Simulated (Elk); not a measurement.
# Does VAu4 carry moments in Elk?

Wanted: the moments of VAu4 and the energy gained by spin polarisation.

Method: PBEsol; all-electron APW+lo, Dirac cores, scalar-relativistic bands, in Elk 11.2.3 (patched build).

Most raw output is cut from this account.

## (1) The structure

The structure is tetragonal, space group I4/m (No. 87). The conventional cell has a = 6.491 Å, b = 6.491 Å, c = 4.030 Å, α = 90.00°, β = 90.00°, γ = 90.00°. Nearest to V lie 12 Au at 2.86 to 2.90 Å. Au has 9 Au at 2.83 to 2.98 Å and 3 V at 2.86 to 2.90 Å nearest. Farther neighbours are not listed.

The cell comes from a database of computed structures and need not be the stable phase.

## (2) Order 1, typed as ferro +

The parallel start comes first: it fits the smallest cell, keeps the most symmetry and shows whether parallel moments form.

The last three numbers of an atom's line are a seed field in its sphere. It points against the wanted moment and shrinks by the factor reducebf each loop.

The input, elk.in:

```
tasks
  0
  33
  73

xctype
  22

rgkmax
  7.0

nempty
  8

swidth
  0.003

reducebf
  0.5

epsengy
  1e-05

maxscl
  100

lmaxi
  2

spinpol
  .true.

sppath
  './'

avec
  -6.13315371076 6.13315371076 3.80785109125
  6.13315371076 -6.13315371076 3.80785109125
  6.13315371076 6.13315371076 -3.80785109125

atoms
  2
  'V.in'
  1
  0.0000000000 0.0000000000 0.0000000000   0.000000 0.000000 -0.045000
  'Au.in'
  4
  0.6034164200 0.2047435500 0.8081599700   0.000000 0.000000 0.000000
  0.3965835800 0.7952564500 0.1918400300   0.000000 0.000000 0.000000
  0.2047435500 0.3965835800 0.6013271300   0.000000 0.000000 0.000000
  0.7952564500 0.6034164200 0.3986728700   0.000000 0.000000 0.000000

ngridk
  8 8 8

plot3d
  0 0 0
  1 0 0
  0 1 0
  0 0 1
  26 26 26
```

Run with:

```bash
> OMP_NUM_THREADS=4 elk
```

Elapsed: 16 min, on 4 threads of Arm Neoverse V1, shared host; peak memory 0.82 GiB; 63 min of CPU time.

Spin moment in the muffin-tin sphere by atom:

```
atom  spin moment in the muffin-tin sphere (μB)
  V1                                       1.78
 Au2                                       0.00
 Au3                                       0.00
 Au4                                       0.00
 Au5                                       0.00
```

This step gave:

| Property | Result |
| --- | --- |
| density of states at the Fermi level | 4.694 states/eV/cell |
| moment between the spheres | 0.1532 μB |
| magnetization | 1.916 μB |
| final state | ferromagnetic |

After 22 cycles the largest moment stands at 1.78 μB.

## (3) Run 2 (no spin polarisation)

A run without seeds gives the energy of the state without moments.

elk.in: that of step 2 with these lines changed.

```diff
@@ -2,4 +2,2 @@
   0
-  33
-  73
 
@@ -17,5 +15,2 @@
 
-reducebf
-  0.5
-
 epsengy
@@ -28,5 +23,2 @@
   2
-
-spinpol
-  .true.
 
@@ -44,3 +36,3 @@
   1
-  0.0000000000 0.0000000000 0.0000000000   0.000000 0.000000 -0.045000
+  0.0000000000 0.0000000000 0.0000000000   0.000000 0.000000 0.000000
   'Au.in'
@@ -54,8 +46 @@
   8 8 8
-
-plot3d
-  0 0 0
-  1 0 0
-  0 1 0
-  0 0 1
-  26 26 26
```

Run with:

```bash
> OMP_NUM_THREADS=4 elk
```

Elapsed: 1.7 min, on 4 threads; peak memory 0.3 GiB.

Read from the output:

```yaml
density_of_states_at_the_fermi_level: 7.632 states/eV/cell
final_state: non-magnetic (no spin polarisation)
```

It lies 250 meV a seeded atom over the first start.

## (4) Another try

A slip in the input shows what the program catches and what it lets pass.

elk.in: that of step 2 with these lines changed.

```diff
@@ -2,4 +2,2 @@
   0
-  33
-  73
 
@@ -9,3 +7,3 @@
 rgkmax
-  7.0
+  high
 
@@ -54,8 +52 @@
   8 8 8
-
-plot3d
-  0 0 0
-  1 0 0
-  0 1 0
-  0 0 1
-  26 26 26
```

Run with:

```bash
> OMP_NUM_THREADS=4 elk
```

The job ended after 0.01 s (4 threads; peak memory 0.05 GiB).

The input was rejected at the start.

The program's message: “Error(readinput): error reading from elk.in”

The fault put into the input: a word for a number.

The value must be typed in digits.

## (5) Ranking

These are free energies at a smearing of 0.0816 eV, so its entropy term is in the differences. They are divided by the number of seeded atoms, so that cells of unlike size compare.

Orders:

```
               start    final state  typed order kept  energy over the lowest (meV a seeded atom)  largest sphere moment (μB)  net moment (μB a primitive cell)  DOS at the Fermi level (states/eV a primitive cell)  mesh matched  CPU time (s)
             ferro +  ferromagnetic               yes                                           0                       1.779                             1.916                                                4.694           yes          3752
no spin polarisation   non-magnetic                 -                                         250                           0                                 0                                                7.632           yes         387.3
```

## (6) Results

| Item | Value |
| --- | --- |
| lower run | with moments |
| largest site moment | 1.78 μB |
| energy gained by spin polarisation | 250 meV a seeded atom |

In words: The crystal holds moments, up to 1.78 μB, and gains 250 meV a seeded atom by them. No antiferromagnetic order was tried, so the session says nothing on how the moments order.

[Logs and program files are shortened in this print: banners, set-up blocks, solver, clock and traceback lines can be left out without a mark of their own.]

[Logs are printed without paths, hosts, clocks, repeated set-up lines and the standing remarks that a program may print on its own settings, such as how far it seeks lower states.]

[Hosts, paths, dates, database ids (printed as entryN), source tags and the programs' standing remarks are cut or masked in the printed files.]

[Where a cell is said to come from a database of computed structures, the database is the Materials Project.]
